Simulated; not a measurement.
**SnO2: deformation potentials from strained cells**

Aim: how do the band edges of SnO2 move and split under small strains? The cell was relaxed beforehand at this level; its volume lies 3.7 % under that of the starting entry.

Program: an electronic-structure code. Level of theory: DFT PBEsol, scalar-relativistic, plane waves, PAW; PAW set soft_1. Results are calculated unless marked as measured.

## Step 1: The structure

The structure is cubic, space group Pa-3 (No. 205). The conventional cell has a = 5.111 Å, b = 5.111 Å, c = 5.111 Å, α = 90.00°, β = 90.00°, γ = 90.00°. Nearest to Sn lie 6 O at 2.09 Å. Nearest to O lie 3 Sn at 2.09 Å. Farther neighbours and most contacts between anions are not listed.

As a file:

```cif
data_structure
_symmetry_space_group_name_H-M 'P 1'
_symmetry_Int_Tables_number 1
_cell_length_a 5.1115
_cell_length_b 5.1115
_cell_length_c 5.1115
_cell_angle_alpha 90.000
_cell_angle_beta 90.000
_cell_angle_gamma 90.000
_cell_volume 133.55
loop_
_atom_site_label
_atom_site_type_symbol
_atom_site_fract_x
_atom_site_fract_y
_atom_site_fract_z
_atom_site_occupancy
Sn1 Sn 0.00000 0.50000 0.50000 1
Sn2 Sn 0.50000 0.50000 0.00000 1
Sn3 Sn 0.50000 0.00000 0.50000 1
Sn4 Sn 0.00000 0.00000 0.00000 1
O5 O 0.33927 0.16073 0.83927 1
O6 O 0.16073 0.83927 0.33927 1
O7 O 0.83927 0.33927 0.16073 1
O8 O 0.66073 0.66073 0.66073 1
O9 O 0.33927 0.33927 0.33927 1
O10 O 0.16073 0.66073 0.83927 1
O11 O 0.83927 0.16073 0.66073 1
O12 O 0.66073 0.83927 0.16073 1
```

## Step 2: Tight relaxation

The runs that follow take small differences, which need a base closer to rest than an ordinary relaxation gives.

Input file input.yaml:

```yaml
crystal:
  lattice:
    - [5.1114958006, 0.0, 0.0]
    - [0.0, 5.1114958006, 0.0]
    - [0.0, 0.0, 5.1114958006]
  atoms:
    - { symbol: Sn, position: [0.0, 0.5, 0.5] }
    - { symbol: Sn, position: [0.5, 0.5, 0.0] }
    - { symbol: Sn, position: [0.5, 0.0, 0.5] }
    - { symbol: Sn, position: [0.0, 0.0, 0.0] }
    - { symbol: O, position: [0.3392684717, 0.1607315283, 0.8392684717] }
    - { symbol: O, position: [0.1607315283, 0.8392684717, 0.3392684717] }
    - { symbol: O, position: [0.8392684717, 0.3392684717, 0.1607315283] }
    - { symbol: O, position: [0.6607315283, 0.6607315283, 0.6607315283] }
    - { symbol: O, position: [0.3392684717, 0.3392684717, 0.3392684717] }
    - { symbol: O, position: [0.1607315283, 0.6607315283, 0.8392684717] }
    - { symbol: O, position: [0.8392684717, 0.1607315283, 0.6607315283] }
    - { symbol: O, position: [0.6607315283, 0.8392684717, 0.1607315283] }
kpoints:
  mp_grid: { grid: [6, 6, 6] }
hamiltonian:
  xc: pbesol
  pseudopotentials: { kind: paw, paw: { folder: soft_1 }, xc_functional: pbe }
scf:
  occupations: { method: fixed }
output:
  forces: true
  stress: true
  eigenvalues: true
basis:
  ecutwfc: 600.0
relax:
  adjacent_minimum: "off"
  f_tol: 0.001
  max_steps: 60
  cell: { stress_tol: 0.01 }
```

Run with:

```bash
$ dft run input.yaml --threads 8 --pin off --max-ram 16384MiB --backend cpu --events-out ev --progress --plain --runs-dir out
```

Numbers of over 12 decimals in the logs are rounded to 6 here.

Output:

```text
Engine: dft, aarch64-unknown-linux-gnu
Pseudopotentials: kind: paw
Pseudopotential: Sn, paw, valence charge 14, recommended cutoff 420 eV (normal), soft_1/Sn.paw
Pseudopotential: O, paw, valence charge 6, recommended cutoff 420 eV (normal), soft_1/O.paw
Functional definition: PBEsol
  exchange = pbesol_x
  correlation = pbesol_c
Crystal: 12 atoms, lattice volume = 133.550 Å³
[...]
- { symbol: O, position: [0.339284, 0.160716, 0.839284] }
    - { symbol: O, position: [0.160716, 0.839284, 0.339284] }
    - { symbol: O, position: [0.839284, 0.339284, 0.160716] }
    - { symbol: O, position: [0.660716, 0.660716, 0.660716] }
    - { symbol: O, position: [0.339284, 0.339284, 0.339284] }
    - { symbol: O, position: [0.160716, 0.660716, 0.839284] }
    - { symbol: O, position: [0.839284, 0.160716, 0.660716] }
    - { symbol: O, position: [0.660716, 0.839284, 0.160716] }
[key lines of the parts left out:]
SCF converged after 7 iterations
Free energy (F): -28285.523631 eV
Fermi energy:    10.558150 eV
P = ⅓ Tr σ = -0.0002 GPa (-0.002 kbar)
```

The job ended after 13 s (8 threads of Arm Neoverse V1, shared host; peak memory 1 GiB).

Little changed from the start: no atom moved by 0.005 Å and no cell edge by 0.1 %.

This step gave:

```yaml
free_energy: -28285.5236 eV
pressure: -2.32e-4 GPa
energy_per_atom: -2357.1270 eV
volume_per_atom: 11.13 Å³/atom
vbm_k: 0, 0.1667, 0.3333
cbm_k: 0, 0, 0
gap_on_the_ground_state_mesh: 0.8478 eV
direct_gap_on_the_ground_state_mesh: 0.9286 eV
```

## Step 3: Effective masses

Central differences along 13 directions give the curvature at each extremum. Two step lengths are used, which the caption names.

Input file input.yaml:

```yaml
crystal:
  lattice:
    - [5.1113836226, 0.0, 0.0]
    - [0.0, 5.1113836226, 0.0]
    - [0.0, 0.0, 5.1113836226]
  atoms:
    - { symbol: Sn, position: [0.0, 0.5, 0.5] }
    - { symbol: Sn, position: [0.5, 0.5, 0.0] }
    - { symbol: Sn, position: [0.5, 0.0, 0.5] }
    - { symbol: Sn, position: [0.0, 0.0, 0.0] }
    - { symbol: O, position: [0.3392841861, 0.1607158139, 0.8392841861] }
    - { symbol: O, position: [0.1607158139, 0.8392841861, 0.3392841861] }
    - { symbol: O, position: [0.8392841861, 0.3392841861, 0.1607158139] }
    - { symbol: O, position: [0.6607158139, 0.6607158139, 0.6607158139] }
    - { symbol: O, position: [0.3392841861, 0.3392841861, 0.3392841861] }
    - { symbol: O, position: [0.1607158139, 0.6607158139, 0.8392841861] }
    - { symbol: O, position: [0.8392841861, 0.1607158139, 0.6607158139] }
    - { symbol: O, position: [0.6607158139, 0.8392841861, 0.1607158139] }
kpoints:
  mp_grid: { grid: [6, 6, 6] }
hamiltonian:
  xc: pbesol
  pseudopotentials: { kind: paw, paw: { folder: soft_1 }, xc_functional: pbe }
scf:
  occupations: { method: gaussian, width: 0.01 }
  n_extra_bands: 18
output:
  eigenvalues: true
  eigenstates:
    kpoints:
      - [0.0, 0.0, 0.0]
      - [0.006508016, 0.0, 0.0]
      - [0.0, 0.006508016, 0.0]
      - [0.0, 0.0, 0.006508016]
      - [0.004601862, 0.004601862, 0.0]
      - [0.004601862, -0.004601862, 0.0]
      - [0.004601862, 0.0, 0.004601862]
      - [0.004601862, 0.0, -0.004601862]
      [... 98 more points cut here ...]
basis:
  ecutwfc: 600.0
checkpoint:
  read: start.run
  write: ck
  compress: false
  write_wavefunctions: false
  write_every: 100000
```

Output:

```text
Warning: checkpoint.read: basis.xc_grid differs: saved 2, current 1 (points along each axis for each point of the dense box; where the key is left out runs that use forces, runs that use the stress, dielectric runs by a finite field, finite-displacement phonons, runs of phonons.displacement_patterns under a GGA or a meta-GGA, phonons by method: dfpt, dielectric runs by the response, runs on support functions, runs on [...]
[...]
--- Band table (eV; the first three rows and the last of 24) ---
  k-point 0: bands = [... 48 lower, 10.2663, 10.4773, 10.4773, 10.4773, 11.4060, 16.6170, 16.6170, 16.6170, ... 14 higher]
  k-point 1: bands = [... 48 lower, 10.1461, 10.3562, 10.4401, 10.4975, 12.1743, 16.1695, 16.2503, 16.4649, ... 14 higher]
  k-point 2: bands = [... 48 lower, 9.9320, 10.2851, 10.4836, 10.5350, 13.3559, 15.4718, 15.6640, 16.0579, ... 14 higher]
  k-point 23: bands = [... 48 lower, 9.9030, 9.9030, 9.9030, 9.9030, 15.8666, 15.8666, 15.8666, 15.8666, ... 14 higher]
[key lines of the parts left out:]
SCF converged after 6 iterations
Free energy (F): -28285.523651 eV
Fermi energy:    10.982206 eV
```

Elapsed: 18 s, on 8 threads; peak memory 1.3 GiB; 2.2 min of CPU time.

This step gave:

| Quantity | Value |
| --- | --- |
| free energy | -28285.5237 eV |
| gap | 0.8412 eV |
| least direct gap at the extrema | 0.9286 eV |

Principal masses from central differences at 0.008 and 0.03 1/Å; none where several bands meet, where no mass tensor could be fitted or where the gap at the point is too small for a parabola. Band extrema:

```
      band          point  k1     k2      k3  valleys in the zone  degeneracy  E - E_VBM (eV)  direct gap there (eV)  m1 (m_e)  m2 (m_e)  m3 (m_e)  DOS mass of one valley (m_e)  conductivity mass (m_e)  non-parabolicity (1/eV)
conduction              Γ   0      0       0                    1           1          0.8412                 0.9286     0.131     0.131     0.131                         0.131                    0.131                        -
   valence  (0,0.13,0.39)   0  0.131  0.3935                   12           1               0                  3.393       1.5      1.83      7.91                          2.79                     2.24                        -
```

The refined gap is 0.841 eV, 7 meV under the value on the ground-state mesh, which misses an extremum.

## Step 4: Strained cell: uniform, +0.5 %

Uniform scaling of the cell gives the volume potentials and the stiffness against it.

The cell differs from the one that the last finished run ended in (a 5.111 → 5.137 Å, b 5.111 → 5.137 Å, c 5.111 → 5.137 Å).

Input file input.yaml:

```yaml
crystal:
  lattice:
    - [5.1369405407, 0.0, 0.0]
    - [0.0, 5.1369405407, 0.0]
    - [0.0, 0.0, 5.1369405407]
  atoms:
    - { symbol: Sn, position: [0.0, 0.5, 0.5] }
    - { symbol: Sn, position: [0.5, 0.5, 0.0] }
    - { symbol: Sn, position: [0.5, 0.0, 0.5] }
    - { symbol: Sn, position: [0.0, 0.0, 0.0] }
    - { symbol: O, position: [0.3392841861, 0.1607158139, 0.8392841861] }
    - { symbol: O, position: [0.1607158139, 0.8392841861, 0.3392841861] }
    - { symbol: O, position: [0.8392841861, 0.3392841861, 0.1607158139] }
    - { symbol: O, position: [0.6607158139, 0.6607158139, 0.6607158139] }
    - { symbol: O, position: [0.3392841861, 0.3392841861, 0.3392841861] }
    - { symbol: O, position: [0.1607158139, 0.6607158139, 0.8392841861] }
    - { symbol: O, position: [0.8392841861, 0.1607158139, 0.6607158139] }
    - { symbol: O, position: [0.6607158139, 0.8392841861, 0.1607158139] }
kpoints:
  mp_grid: { grid: [4, 4, 4] }
hamiltonian:
  xc: pbesol
  pseudopotentials: { kind: paw, paw: { folder: soft_1 }, xc_functional: pbe }
scf:
  occupations: { method: gaussian, width: 0.01 }
  n_extra_bands: 11
output:
  forces: true
  stress: true
  eigenvalues: true
  eigenstates:
    kpoints:
      - [0.0, 0.0, 0.0]
      - [0.0, -0.131018741, -0.393480822]
      - [0.0, -0.131018741, 0.393480822]
      - [-0.393480822, 0.0, -0.131018741]
      - [0.393480822, 0.0, -0.131018741]
      - [-0.131018741, -0.393480822, 0.0]
      - [-0.131018741, 0.393480822, 0.0]
  write_potential: true
  volumetric_format: npy
basis:
  ecutwfc: 600.0
relax:
  adjacent_minimum: "off"
  f_tol: 0.002
  max_steps: 30
```

Output:

```text
[...]
- { symbol: O, position: [0.338861, 0.161139, 0.838861] }
    - { symbol: O, position: [0.161139, 0.838861, 0.338861] }
    - { symbol: O, position: [0.838861, 0.338861, 0.161139] }
    - { symbol: O, position: [0.661139, 0.661139, 0.661139] }
    - { symbol: O, position: [0.338861, 0.338861, 0.338861] }
    - { symbol: O, position: [0.161139, 0.661139, 0.838861] }
    - { symbol: O, position: [0.838861, 0.161139, 0.661139] }
    - { symbol: O, position: [0.661139, 0.838861, 0.161139] }
[key lines of the parts left out:]
SCF converged after 6 iterations
Free energy (F): -28285.500006 eV
Fermi energy:    10.656558 eV
P = ⅓ Tr σ = -3.0917 GPa (-30.917 kbar)
```

Run time: 5.2 s. Hardware: 8 threads; peak memory 0.94 GiB.

Hardly anything moved in the relaxation; the energy changed by under 0.2 meV an atom.

A gap read on the k-mesh alone can miss the band edges.

From the run's Fermi level; bands 1 to 52 are filled. Levels at the listed points:

```
     k1       k2       k3  band 50 (eV)  band 51 (eV)  band 52 (eV)  band 53 (eV)  band 54 (eV)  band 55 (eV)
      0        0        0         -0.42         -0.42         -0.42        0.3551         5.552         5.552
      0   -0.131  -0.3935        -0.692       -0.3754       -0.3376         2.911         4.161         4.548
      0   -0.131   0.3935        -0.692       -0.3754       -0.3376         2.911         4.161         4.548
-0.3935        0   -0.131        -0.692       -0.3754       -0.3376         2.911         4.161         4.548
 0.3935        0   -0.131        -0.692       -0.3754       -0.3376         2.911         4.161         4.548
 -0.131  -0.3935        0        -0.692       -0.3754       -0.3376         2.911         4.161         4.548
 -0.131   0.3935        0        -0.692       -0.3754       -0.3376         2.911         4.161         4.548
```

The pressure is -3.09 GPa.

## Step 5: Strained cell: uniform, -0.5 %

The opposite sign, so that central differences cancel the even orders.

The cell differs from the one that the last finished run ended in (a 5.137 → 5.086 Å, b 5.137 → 5.086 Å, c 5.137 → 5.086 Å).

Edit input.yaml of step 4 so:

```diff
@@ -2,5 +2,5 @@
   lattice:
-    - [5.1369405407, 0.0, 0.0]
-    - [0.0, 5.1369405407, 0.0]
-    - [0.0, 0.0, 5.1369405407]
+    - [5.0858267045, 0.0, 0.0]
+    - [0.0, 5.0858267045, 0.0]
+    - [0.0, 0.0, 5.0858267045]
   atoms:
```

Output:

```text
[...]
Crystal: 12 atoms, lattice volume = 131.548 Å³
Basis set: ecut = 600 eV, 4385 PW (Γ), exchange–correlation on 90×90×90 points (8 copies of the dense FFT grid, shifted against one another)
Bands: 63, of which v1, the nominal top of the filled ones, is band 52 counted from 1 (51 counted from 0)
Symmetry: 24 space group operations
[...]
- { symbol: O, position: [0.339747, 0.160253, 0.839747] }
    - { symbol: O, position: [0.160253, 0.839747, 0.339747] }
    - { symbol: O, position: [0.839747, 0.339747, 0.160253] }
    - { symbol: O, position: [0.660253, 0.660253, 0.660253] }
    - { symbol: O, position: [0.339747, 0.339747, 0.339747] }
    - { symbol: O, position: [0.160253, 0.660253, 0.839747] }
    - { symbol: O, position: [0.839747, 0.160253, 0.660253] }
    - { symbol: O, position: [0.660253, 0.839747, 0.160253] }
[key lines of the parts left out:]
SCF converged after 6 iterations
Free energy (F): -28285.500128 eV
Fermi energy:    11.301342 eV
P = ⅓ Tr σ = 3.2737 GPa (32.737 kbar)
```

The job ended after 5.2 s (8 threads; peak memory 0.92 GiB; 37 s of CPU time).

No atom moved by 0.005 Å in the relaxation.

From the run's Fermi level; bands 1 to 52 are filled. Levels at the listed points:

```csv
k1,k2,k3,band 50 (eV),band 51 (eV),band 52 (eV),band 53 (eV),band 54 (eV),band 55 (eV)
0,0,0,-0.5769,-0.5769,-0.5769,0.5109,5.732,5.732
0,-0.131,-0.3935,-0.8542,-0.5281,-0.4842,3.056,4.321,4.672
0,-0.131,0.3935,-0.8542,-0.5281,-0.4842,3.056,4.321,4.672
-0.3935,0,-0.131,-0.8542,-0.5281,-0.4842,3.056,4.321,4.672
0.3935,0,-0.131,-0.8542,-0.5281,-0.4842,3.056,4.321,4.672
-0.131,-0.3935,0,-0.8542,-0.5281,-0.4842,3.056,4.321,4.672
-0.131,0.3935,0,-0.8542,-0.5281,-0.4842,3.056,4.321,4.672
```

The pressure is 3.27 GPa.

## Step 6: Strained cell: along z, +0.5 %

A stretch along z lowers the symmetry: it can split degenerate edges and shift valleys on the z axis against those on x and y.

The cell differs from the one that the last finished run ended in (a 5.086 → 5.111 Å, b 5.086 → 5.111 Å, c 5.086 → 5.137 Å).

Edit input.yaml of step 5 so:

```diff
@@ -2,5 +2,5 @@
   lattice:
-    - [5.0858267045, 0.0, 0.0]
-    - [0.0, 5.0858267045, 0.0]
-    - [0.0, 0.0, 5.0858267045]
+    - [5.1113836226, 0.0, 0.0]
+    - [0.0, 5.1113836226, 0.0]
+    - [0.0, 0.0, 5.1369405407]
   atoms:
```

Output:

```text
[...]
Crystal: 12 atoms, lattice volume = 134.209 Å³
Basis set: ecut = 600 eV, 4473 PW (Γ), exchange–correlation on 90×90×90 points (8 copies of the dense FFT grid, shifted against one another)
Bands: 63, of which v1, the nominal top of the filled ones, is band 52 counted from 1 (51 counted from 0)
Symmetry: 8 space group operations
[...]
- { symbol: O, position: [0.339376, 0.160902, 0.838944] }
    - { symbol: O, position: [0.160624, 0.839098, 0.338944] }
    - { symbol: O, position: [0.839376, 0.339098, 0.161056] }
    - { symbol: O, position: [0.660624, 0.660902, 0.661056] }
    - { symbol: O, position: [0.339376, 0.339098, 0.338944] }
    - { symbol: O, position: [0.160624, 0.660902, 0.838944] }
    - { symbol: O, position: [0.839376, 0.160902, 0.661056] }
    - { symbol: O, position: [0.660624, 0.839098, 0.161056] }
[key lines of the parts left out:]
SCF converged after 6 iterations
Free energy (F): -28285.516214 eV
Fermi energy:    10.871897 eV
P = ⅓ Tr σ = -1.0753 GPa (-10.753 kbar)
```

The job ended after 14 s (8 threads; peak memory 1 GiB; 1.8 min of CPU time).

Hardly anything moved in the relaxation; the energy changed by under 0.2 meV an atom.

From the run's Fermi level; bands 1 to 52 are filled. Levels at the listed points:

```csv
k1,k2,k3,band 50 (eV),band 51 (eV),band 52 (eV),band 53 (eV),band 54 (eV),band 55 (eV)
0,0,0,-0.4882,-0.473,-0.4626,0.4014,5.588,5.612
0,-0.131,-0.3935,-0.7487,-0.4215,-0.3814,2.957,4.22,4.577
0,-0.131,0.3935,-0.7487,-0.4215,-0.3814,2.957,4.22,4.577
-0.3935,0,-0.131,-0.7374,-0.4322,-0.3952,2.955,4.203,4.594
0.3935,0,-0.131,-0.7374,-0.4322,-0.3952,2.955,4.203,4.594
-0.131,-0.3935,0,-0.7589,-0.4317,-0.3898,2.955,4.208,4.587
-0.131,0.3935,0,-0.7589,-0.4317,-0.3898,2.955,4.208,4.587
```

## Step 7: Strained cell: along z, -0.5 %

The same strain reversed: the difference of the two runs gives the linear term.

The cell differs from the one that the last finished run ended in (c 5.137 → 5.086 Å).

Edit input.yaml of step 6 so:

```diff
@@ -4,3 +4,3 @@
     - [0.0, 5.1113836226, 0.0]
-    - [0.0, 0.0, 5.1369405407]
+    - [0.0, 0.0, 5.0858267045]
   atoms:
```

Output:

```text
[...]
Crystal: 12 atoms, lattice volume = 132.874 Å³
Basis set: ecut = 600 eV, 4417 PW (Γ), exchange–correlation on 90×90×90 points (8 copies of the dense FFT grid, shifted against one another)
Bands: 63, of which v1, the nominal top of the filled ones, is band 52 counted from 1 (51 counted from 0)
Symmetry: 8 space group operations
[...]
- { symbol: O, position: [0.339251, 0.160473, 0.839720] }
    - { symbol: O, position: [0.160749, 0.839527, 0.339720] }
    - { symbol: O, position: [0.839251, 0.339527, 0.160280] }
    - { symbol: O, position: [0.660749, 0.660473, 0.660280] }
    - { symbol: O, position: [0.339251, 0.339527, 0.339720] }
    - { symbol: O, position: [0.160749, 0.660473, 0.839720] }
    - { symbol: O, position: [0.839251, 0.160473, 0.660280] }
    - { symbol: O, position: [0.660749, 0.839527, 0.160280] }
[key lines of the parts left out:]
SCF converged after 6 iterations
Free energy (F): -28285.516445 eV
Fermi energy:    11.086123 eV
P = ⅓ Tr σ = 1.0395 GPa (10.395 kbar)
```

Wall time 14 s (8 threads); peak memory 1 GiB; 1.7 min of CPU time.

Hardly anything moved in the relaxation; the energy changed by under 0.2 meV an atom.

From the run's Fermi level; bands 1 to 52 are filled. Levels at the listed points:

```csv
k1,k2,k3,band 50 (eV),band 51 (eV),band 52 (eV),band 53 (eV),band 54 (eV),band 55 (eV)
0,0,0,-0.538,-0.5276,-0.5114,0.4542,5.651,5.666
0,-0.131,-0.3935,-0.8008,-0.4861,-0.4443,3.003,4.255,4.637
0,-0.131,0.3935,-0.8008,-0.4861,-0.4443,3.003,4.255,4.637
-0.3935,0,-0.131,-0.8123,-0.4747,-0.4299,3.005,4.272,4.619
0.3935,0,-0.131,-0.8123,-0.4747,-0.4299,3.005,4.272,4.619
-0.131,-0.3935,0,-0.7901,-0.4754,-0.4358,3.005,4.267,4.626
-0.131,0.3935,0,-0.7901,-0.4754,-0.4358,3.005,4.267,4.626
```

(Continued in part 2 of 2.)

[Launcher and loader lines and one remark on files are left out of these logs.]

[Logs are printed without paths, hosts, clocks, repeated set-up lines and the standing remarks that a program may print on its own settings, such as how far it seeks lower states.]

[Hosts, paths, dates, database ids (printed as entryN), source tags and the programs' standing remarks are cut or masked in the printed files.]
